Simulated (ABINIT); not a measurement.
**Li2O (Fm-3m): G0W0 in ABINIT against the screening cutoff in the self-energy**

Aim: move the screening cutoff in the self-energy of a G0W0 run on Li2O (Fm-3m) over a wide range.

Program: ABINIT 10.8.3. Level of theory: LDA and many-body steps on it, plane waves. Results are calculated unless marked as measured.

### 1. The starting structure

The structure is cubic, space group Fm-3m (No. 225). The conventional cell has a = 4.610 Å, b = 4.610 Å, c = 4.610 Å, α = 90.00°, β = 90.00°, γ = 90.00°. Nearest to Li lie 4 O at 2.00 Å. O has 8 Li at 2.00 Å nearest. Farther neighbours and most contacts between anions are not listed.

The cell and positions come from the Crystallography Open Database and are kept as given unless a step says otherwise.

### 2. Screening, 4×4×4 mesh, 79 bands, screening to 217.7 eV

This step: ABINIT 10.8.3; RPA screening on LDA, plane waves, norm-conserving pseudopotentials.

The RPA dielectric matrix is built and inverted for each q.

The input, run.abi:

```
acell 3*1.0 Angstrom
rprim 
  0.000000000000 2.305000000000 2.305000000000
  2.305000000000 0.000000000000 2.305000000000
  2.305000000000 2.305000000000 0.000000000000
ntypat 2
znucl 3 8
natom 3
typat 1 1 2
xred 
  0.250000000000 0.250000000000 0.250000000000
  0.750000000000 0.750000000000 0.750000000000
  0.000000000000 0.000000000000 0.000000000000
pp_dirpath "pseudos"
pseudos "Li.upf, O.upf"
ecut 36
ngkpt 4 4 4
nshiftk 1
shiftk 0 0 0
kptopt 1
chksymbreak 0
istwfk *1
occopt 1
irdwfk 1
optdriver 3
nband 79
ecuteps 8
inclvkb 2
awtr 1
symchi 1
indata_prefix "in"
outdata_prefix "out"
tmpdata_prefix "tmp"
```

Command:

```bash
> OMP_NUM_THREADS=1 mpirun -n 4 abinit run.abi > log
```

Log:

```text
.Version 10.8.3 of ABINIT. v10.8.2 released Aug 2026.

 Symmetries : space group Fm -3 m (#225); Bravais cF (face-center cubic)
[... echo of the input left out ...]
== DATASET  1 ==================================================================
-   mpi_nproc: 4, omp_nthreads: 1 (-1 if OMP is not activated)

--- !DatasetInfo
iteration_state: {dtset: 1, }
dimensions: {natom: 3, nkpt: 8, mband: 79, nsppol: 1, nspinor: 1, nspden: 1, mpw: 1724, }
cutoff_energies: {ecut:  36.0, pawecutdg:  -1.0, }
electrons: {nelect:   1.20000000E+01, charge:   0.00000000E+00, occopt:   1.00000000E+00, tsmear:   1.00000000E-02, }

 SCREENING: Calculation of the susceptibility and dielectric matrices

 Based on a program developped by R.W. Godby, V. Olevano, G. Onida, and L. Reining.
 Incorporated in ABINIT by V. Olevano, G.-M. Rignanese, and M. Torrent.
.Using double precision arithmetic ; gwpc =  8

[... cell and pseudopotentials left out ...]
--------------------------------------------------------------------------------

 ==== K-mesh for the wavefunctions ====
 Number of points in the irreducible wedge :     8
[... list of points left out ...]
 Together with 48 symmetry operations and time-reversal symmetry
 yields    64 points in the full Brillouin Zone.

 ==== Q-mesh for the screening function ====
 Number of points in the irreducible wedge :     8
[... list of points left out ...]
 Together with 48 symmetry operations and time-reversal symmetry
 yields    64 points in the full Brillouin Zone.

 setmesh: FFT mesh size selected  =    24x   24x   24
          total number of points  =        13824

 vcoul_init : cutoff-mode = AUXILIARY_FUNCTION
 q-points for optical limit:   1
     1)      0.000010    0.000020    0.000030

- screening: taking advantage of time-reversal symmetry
- Maximum band index for partially occupied states nbvw = 6
- Remaining bands to be divided among processors   nbcw = 73
- Number of bands treated by each node ~18

 Number of electrons calculated from density =   12.0000; Expected =   12.0000
 average of density, n =  0.072601
 r_s =    1.4870
 omega_plasma =   25.9912 [eV]

 calculating chi0 at frequencies [eV] :
  1    0.000000E+00    0.000000E+00
  2    0.000000E+00    2.599121E+01

--------------------------------------------------------------------------------
  q-point number  1        q = ( 0.000000, 0.000000, 0.000000) [r.l.u.]
--------------------------------------------------------------------------------
[... chi0 elements left out ...]
 For q-point:  0.000010 0.000020 0.000030
  dielectric constant =   2.8167
  dielectric constant without local fields =   3.0841

  Average fulfillment of the sum rule on Im[epsilon] for q-point    1 :     73.62  [%]
[... wings left out ...]
  q-point number  2        q = ( 0.250000, 0.000000, 0.000000) [r.l.u.]
--------------------------------------------------------------------------------
[... chi0 elements left out ...]
  Average fulfillment of the sum rule on Im[epsilon] for q-point    2 :     85.50  [%]

 [... 6 further q-points ...]
```

Wall time 6.6 s (4 MPI ranks of Intel Xeon 6975P-C (Granite Rapids), shared host); peak memory 0.51 GiB; 25 s of CPU time.

This step gave:

| Item | Value |
| --- | --- |
| ε∞ with local fields, on this mesh, along the program's q direction | 2.817 |
| the same without local fields | 3.084 |
| plasma frequency | 25.99 eV |
| plane waves in the screening matrix | 169 |

Local fields lower ε∞ by 9 %. On a Γ-centred mesh this coarse the value itself is usually too large, while a short band sum pulls it down.

### 3. 0.8 Ha

This step: G0W0 on LDA, plane waves, norm-conserving pseudopotentials.

run.abi: that of step 2 with these lines changed.

```diff
@@ -24,8 +24,17 @@
 irdwfk 1
-optdriver 3
+optdriver 4
 nband 79
-ecuteps 8
-inclvkb 2
-awtr 1
-symchi 1
+gwcalctyp 0
+ecutsigx 36
+symsigma 1
+nkptgw 2
+kptgw 
+  0.0000000000 0.0000000000 0.0000000000
+  0.5000000000 0.5000000000 0.0000000000
+bdgw 
+  4 10
+  5 9
+ecuteps 0.8
+irdscr 1
+ppmodel 1
 indata_prefix "in"
```

Log:

```text
.Version 10.8.3 of ABINIT. v10.8.2 released Aug 2026.

 Symmetries : space group Fm -3 m (#225); Bravais cF (face-center cubic)
[... echo of the input left out ...]
== DATASET  1 ==================================================================
-   mpi_nproc: 4, omp_nthreads: 1 (-1 if OMP is not activated)

--- !DatasetInfo
iteration_state: {dtset: 1, }
dimensions: {natom: 3, nkpt: 8, mband: 79, nsppol: 1, nspinor: 1, nspden: 1, mpw: 1724, }
cutoff_energies: {ecut:  36.0, pawecutdg:  -1.0, }
electrons: {nelect:   1.20000000E+01, charge:   0.00000000E+00, occopt:   1.00000000E+00, tsmear:   1.00000000E-02, }

 SIGMA: Calculation of the GW corrections

 Based on a program developped by R.W. Godby, V. Olevano, G. Onida, and L. Reining.
 Incorporated in ABINIT by V. Olevano, G.-M. Rignanese, and M. Torrent.
.Using double precision arithmetic ; gwpc =  8

[... cell and pseudopotentials left out ...]
--------------------------------------------------------------------------------

 ==== K-mesh for the wavefunctions ====
 Number of points in the irreducible wedge :     8
[... list of points left out ...]
 Together with 48 symmetry operations and time-reversal symmetry
 yields    64 points in the full Brillouin Zone.

 ==== Q-mesh for screening function ====
 Number of points in the irreducible wedge :     8
[... list of points left out ...]
 Together with 48 symmetry operations and time-reversal symmetry
 yields    64 points in the full Brillouin Zone.

 vcoul_init : cutoff-mode = AUXILIARY_FUNCTION
 q-points for optical limit:   1
     1)      0.000010    0.000020    0.000030
 setmesh: FFT mesh size selected  =    36x   36x   36
          total number of points  =        46656

 Number of electrons calculated from density =   12.0000; Expected =   12.0000
 average of density, n =  0.072601
 r_s =    1.4870
 omega_plasma =   25.9912 [eV]

 === KS Band Gaps ===
  >>>> For spin  1
   Minimum direct gap =   5.3066 [eV], located at k-point      :   0.0000  0.0000  0.0000
   Fundamental gap    =   4.8404 [eV], Top of valence bands at :   0.0000  0.0000  0.0000
                                       Bottom of conduction at :   0.5000  0.5000  0.0000
 SIGMA fundamental parameters:
 PLASMON POLE MODEL  1
 number of plane-waves for SigmaX                 1687
 number of plane-waves for SigmaC and W              9
 number of plane-waves for wavefunctions          1687
 number of bands                                    79
 number of independent spin polarizations            1
 number of spinorial components                      1
 number of k-points in IBZ                           8
 number of q-points in IBZ                           8
 number of symmetry operations                      48
 number of k-points in BZ                           64
 number of q-points in BZ                           64
 number of frequencies for dSigma/dE                 9
 frequency step for dSigma/dE [eV]                0.25
 number of omega for Sigma on real axis              0
 max omega for Sigma on real axis  [eV]           0.00
 zcut for avoiding poles [eV]                     0.10

 EPSILON^-1 parameters (SCR file):
 dimension of the eps^-1 matrix on file            169
 dimension of the eps^-1 matrix used                 9
 number of plane-waves for wavefunctions          1687
 number of bands                                    79
 number of q-points in IBZ                           8
 number of frequencies                               2
 number of real frequencies                          1
 number of imag frequencies                          1

 matrix elements of self-energy operator (all in [eV])

 Perturbative Calculation

--- !SelfEnergy_ee
iteration_state: {dtset: 1, }
kpoint     : [   0.000,    0.000,    0.000, ]
spin       : 1
KS_gap     :    5.307
QP_gap     :    8.594
Delta_QP_KS:    3.287
data: !SigmaeeData |
     Band     E0 <VxcDFT>   SigX SigC(E0)      Z dSigC/dE  Sig(E)    E-E0       E
        4   0.575 -19.074 -24.686   3.208   0.847  -0.181 -21.110  -2.036  -1.461
        5   0.575 -19.074 -24.686   3.208   0.847  -0.181 -21.110  -2.036  -1.461
        6   0.575 -19.074 -24.686   3.208   0.847  -0.181 -21.110  -2.036  -1.461
        7   5.882 -10.964  -6.079  -3.433   0.862  -0.160  -9.713   1.251   7.133
        8  12.234  -9.780  -3.533  -3.591   0.867  -0.154  -7.477   2.303  14.538
        9  12.234  -9.780  -3.533  -3.591   0.867  -0.154  -7.477   2.303  14.538
[...]
--- !SelfEnergy_ee
iteration_state: {dtset: 1, }
kpoint     : [   0.500,    0.500,    0.000, ]
spin       : 1
KS_gap     :    6.272
QP_gap     :    9.743
Delta_QP_KS:    3.471
data: !SigmaeeData |
     Band     E0 <VxcDFT>   SigX SigC(E0)      Z dSigC/dE  Sig(E)    E-E0       E
[...]
7   5.416  -8.711  -3.876  -3.236   0.868  -0.152  -7.323   1.388   6.804
        8  13.891 -12.976  -5.959  -4.086   0.842  -0.188 -10.508   2.467  16.359
        9  13.891 -12.976  -5.959  -4.086   0.842  -0.188 -10.508   2.467  16.359

== END DATASET(S) ==============================================================
================================================================================

 -outvars: echo values of variables after computation  --------
           etotal      0.0000000000E+00
            nband          79
             nkpt           8
          spgroup         225
 [... the other variables as echoed above ...]

 Calculation completed.
```

It took 1.9 s on 4 MPI ranks; peak memory 0.12 GiB.

Numbers from this step:

```yaml
g0w0_gap_on_the_points_computed: 8.265 eV
starting_gap_on_the_mesh: 4.840 eV
k_of_the_valence_top: 0, 0, 0
k_of_the_conduction_bottom: 0.5, 0.5, 0
z_at_the_valence_top: 0.847
z_at_the_conduction_bottom: 0.868
least_direct_g0w0_gap_on_the_computed_points: 8.594 eV
```

### 4. 1.6 Ha

run.abi: that of step 3 with these lines changed.

```diff
@@ -36,3 +36,3 @@
   5 9
-ecuteps 0.8
+ecuteps 1.6
 irdscr 1
```

Log:

```text
.Version 10.8.3 of ABINIT. v10.8.2 released Aug 2026.

 Symmetries : space group Fm -3 m (#225); Bravais cF (face-center cubic)
[... echo of the input left out ...]
== DATASET  1 ==================================================================
-   mpi_nproc: 4, omp_nthreads: 1 (-1 if OMP is not activated)

--- !DatasetInfo
iteration_state: {dtset: 1, }
dimensions: {natom: 3, nkpt: 8, mband: 79, nsppol: 1, nspinor: 1, nspden: 1, mpw: 1724, }
cutoff_energies: {ecut:  36.0, pawecutdg:  -1.0, }
electrons: {nelect:   1.20000000E+01, charge:   0.00000000E+00, occopt:   1.00000000E+00, tsmear:   1.00000000E-02, }

 SIGMA: Calculation of the GW corrections

 Based on a program developped by R.W. Godby, V. Olevano, G. Onida, and L. Reining.
 Incorporated in ABINIT by V. Olevano, G.-M. Rignanese, and M. Torrent.
.Using double precision arithmetic ; gwpc =  8

[... cell and pseudopotentials left out ...]
--------------------------------------------------------------------------------

 ==== K-mesh for the wavefunctions ====
 Number of points in the irreducible wedge :     8
[... list of points left out ...]
 Together with 48 symmetry operations and time-reversal symmetry
 yields    64 points in the full Brillouin Zone.

 ==== Q-mesh for screening function ====
 Number of points in the irreducible wedge :     8
[... list of points left out ...]
 Together with 48 symmetry operations and time-reversal symmetry
 yields    64 points in the full Brillouin Zone.

 vcoul_init : cutoff-mode = AUXILIARY_FUNCTION
 q-points for optical limit:   1
     1)      0.000010    0.000020    0.000030
 setmesh: FFT mesh size selected  =    36x   36x   36
          total number of points  =        46656

 Number of electrons calculated from density =   12.0000; Expected =   12.0000
[...]
number of omega for Sigma on real axis              0
 max omega for Sigma on real axis  [eV]           0.00
 zcut for avoiding poles [eV]                     0.10

 EPSILON^-1 parameters (SCR file):
 dimension of the eps^-1 matrix on file            169
 dimension of the eps^-1 matrix used                15
 number of plane-waves for wavefunctions          1687
 number of bands                                    79
 number of q-points in IBZ                           8
 number of frequencies                               2
 number of real frequencies                          1
 number of imag frequencies                          1

 matrix elements of self-energy operator (all in [eV])

 Perturbative Calculation

--- !SelfEnergy_ee
iteration_state: {dtset: 1, }
kpoint     : [   0.000,    0.000,    0.000, ]
spin       : 1
KS_gap     :    5.307
QP_gap     :    7.980
Delta_QP_KS:    2.673
data: !SigmaeeData |
     Band     E0 <VxcDFT>   SigX SigC(E0)      Z dSigC/dE  Sig(E)    E-E0       E
        4   0.575 -19.074 -24.686   3.650   0.823  -0.216 -20.688  -1.615  -1.039
        5   0.575 -19.074 -24.686   3.650   0.823  -0.216 -20.688  -1.615  -1.039
        6   0.575 -19.074 -24.686   3.650   0.823  -0.216 -20.688  -1.615  -1.039
[...]
--- !SelfEnergy_ee
iteration_state: {dtset: 1, }
kpoint     : [   0.500,    0.500,    0.000, ]
spin       : 1
KS_gap     :    6.272
QP_gap     :    9.211
Delta_QP_KS:    2.938
data: !SigmaeeData |
     Band     E0 <VxcDFT>   SigX SigC(E0)      Z dSigC/dE  Sig(E)    E-E0       E
[...]
8  13.891 -12.976  -5.959  -4.364   0.832  -0.202 -10.768   2.208  16.099
        9  13.891 -12.976  -5.959  -4.364   0.832  -0.202 -10.768   2.208  16.099

== END DATASET(S) ==============================================================
================================================================================

 -outvars: echo values of variables after computation  --------
           etotal      0.0000000000E+00
            nband          79
             nkpt           8
          spgroup         225
 [... the other variables as echoed above ...]

 Calculation completed.
```

Run time: 2.1 s. Hardware: 4 MPI ranks; peak memory 0.13 GiB.

This step gave:

```yaml
g0w0_gap_on_the_points_computed: 7.644 eV
starting_gap_on_the_mesh: 4.840 eV
k_of_the_valence_top: 0, 0, 0
k_of_the_conduction_bottom: 0.5, 0.5, 0
z_at_the_valence_top: 0.823
z_at_the_conduction_bottom: 0.862
least_direct_g0w0_gap_on_the_computed_points: 7.979 eV
```

### 5. 2.8 Ha

The self-energy is evaluated for the states that the input lists, and the levels follow from it, in one-shot runs by the linearised quasiparticle equation.

run.abi: that of step 4 with these lines changed.

```diff
@@ -36,3 +36,3 @@
   5 9
-ecuteps 1.6
+ecuteps 2.8
 irdscr 1
```

Log:

```text
.Version 10.8.3 of ABINIT. v10.8.2 released Aug 2026.

 Symmetries : space group Fm -3 m (#225); Bravais cF (face-center cubic)
[... echo of the input left out ...]
== DATASET  1 ==================================================================
-   mpi_nproc: 4, omp_nthreads: 1 (-1 if OMP is not activated)

--- !DatasetInfo
iteration_state: {dtset: 1, }
dimensions: {natom: 3, nkpt: 8, mband: 79, nsppol: 1, nspinor: 1, nspden: 1, mpw: 1724, }
cutoff_energies: {ecut:  36.0, pawecutdg:  -1.0, }
[...]
Band     E0 <VxcDFT>   SigX SigC(E0)      Z dSigC/dE  Sig(E)    E-E0       E
[...]
8  13.891 -12.976  -5.959  -4.425   0.829  -0.206 -10.827   2.148  16.040
        9  13.891 -12.976  -5.959  -4.425   0.829  -0.206 -10.827   2.148  16.040

== END DATASET(S) ==============================================================
================================================================================

 -outvars: echo values of variables after computation  --------
           etotal      0.0000000000E+00
            nband          79
             nkpt           8
          spgroup         225
 [... the other variables as echoed above ...]

 Calculation completed.
```

Run time: 2.2 s. Hardware: 4 MPI ranks; peak memory 0.13 GiB.

This step gave:

* G0W0 gap on the points computed: 7.441 eV
* starting gap on the mesh: 4.840 eV
* k of the valence top: 0, 0, 0
* k of the conduction bottom: 0.5, 0.5, 0
* least direct G0W0 gap on the computed points: 7.803 eV

The gap on the mesh goes from 4.84 eV to 7.44 eV, a correction of +2.60 eV.

[end of part 1 of 2]

[Paths, hosts, dates, memory and timing lines, banners, echoed tables and standing remarks are left out of the program output.]

[Logs are printed without paths, hosts, clocks, repeated set-up lines and the standing remarks that a program may print on its own settings, such as how far it seeks lower states.]

[Runs of the session that timed out or met a known fault of the program may be left out.]

[Hosts, paths, dates, database ids (printed as entryN), source tags and the programs' standing remarks are cut or masked in the printed files.]

[G0W0 gaps are taken among the corrected bands and points alone; a level outside them can change the order at an edge.]

[Where the unnamed code stands beside ABINIT at settings called matched, ABINIT's density can come from a denser mesh and the files from another edition; pairs whose starting gaps differed by over 0.03 eV were left out, so agreement reads better than it is.]
